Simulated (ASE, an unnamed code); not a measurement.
## ScB2(011) slab (81 atoms): a reference run and its variants

The cell holds 81 atoms: 27 Sc and 54 B. Cell: a = 9.450 Å, b = 14.171 Å, c = 19.031 Å, α = 90.0°, β = 90.0°, γ = 70.5°. It derives from ScB2 (P6/mmm, COD entry). P6/mmm (COD entry) ScB2 (cell 3.15, 3.15, 3.52, 90, 90, 120), (011) slab of 3 repeat layers, 3 x 3 surface cells, 14 Å of vacuum; atoms within 1.94 Å of the bottom held; every coordinate displaced by a Gaussian of 0.09 Å. Vacuum lies along c.

Geometry: as built.

Reference run: Kohn-Sham DFT, PBE, PAW (set soft_2), plane waves (unnamed code), cutoff 420 eV, k-mesh 2×1×1, fermi-dirac smearing of 0.025 eV.

| Property | Result |
| --- | --- |
| r.m.s. force component | 1.309 eV/Å |
| spacing of highest filled and lowest empty level | 0.0415 eV |
| SCF cycles | 11 |
| time | 44 s on 4 threads of Intel Xeon 6975P-C (Granite Rapids), shared host |

Q: Estimate how much each variant changes the results, and its time and memory.
- isolated slab (cell lengthened by the program)
- functional r2SCAN (500 eV)
- accuracy high
- support functions medium

Each row is set against the plane-wave reference (Kohn-Sham DFT, PBE, PAW (set soft_2), plane waves; r.m.s. force component 1.31 eV/Å). Energies are set beside the reference only for runs with its functional, potentials and electron count. Times are for 4 threads of Intel Xeon 6975P-C (Granite Rapids), shared host. The reference's time includes the DOS, ELF and grids, which some other runs skip.

| run | Δ force, r.m.s. (meV/Å) | share of r.m.s. force (%) | Δ energy (meV/atom) | cycles | time | host memory (GiB) |
| --- | --- | --- | --- | --- | --- | --- |
| reference | - | - | - | 11 | 44 s | 5.3 |
| isolated slab (cell lengthened by the program) | 1.24 | 0.0947 | 0.0159 | 11 | 1.7 min | 7.4 |
| functional r2SCAN (500 eV) | 54.5 | 4.16 | - | 11 | 1.7 min | 7.6 |
| accuracy high | 0.001 | 1.0e-4 | 0 | 11 | 53 s | 5.4 |
| support functions medium | 0.669 | 0.0511 | -1.28 | 13 | 1.7 min | 4.2 |

Accuracy high had no effect here: forces stay within 0.002 meV/Å and the energy within 0.002 meV/atom. The change to functional r2SCAN (500 eV) moves the forces by 54 meV/Å r.m.s. (4.2 %). The setting support functions medium changes forces by 0.67 meV/Å r.m.s. At 81 atoms the run with support functions medium takes roughly 2.3 times the time of plane waves (whose run also made extra analyses, so the like-for-like ratio is larger), in 13 SCF cycles against 11. Differences between support functions and plane waves include what basis error the plane-wave run still has. The slab bears a dipole and has periodic images along its normal, so a spurious field crosses the vacuum. The electron count is odd and the run has no spin polarisation.

[Hosts, paths, dates, database ids (printed as entryN), source tags and the programs' standing remarks are cut or masked in the printed files.]
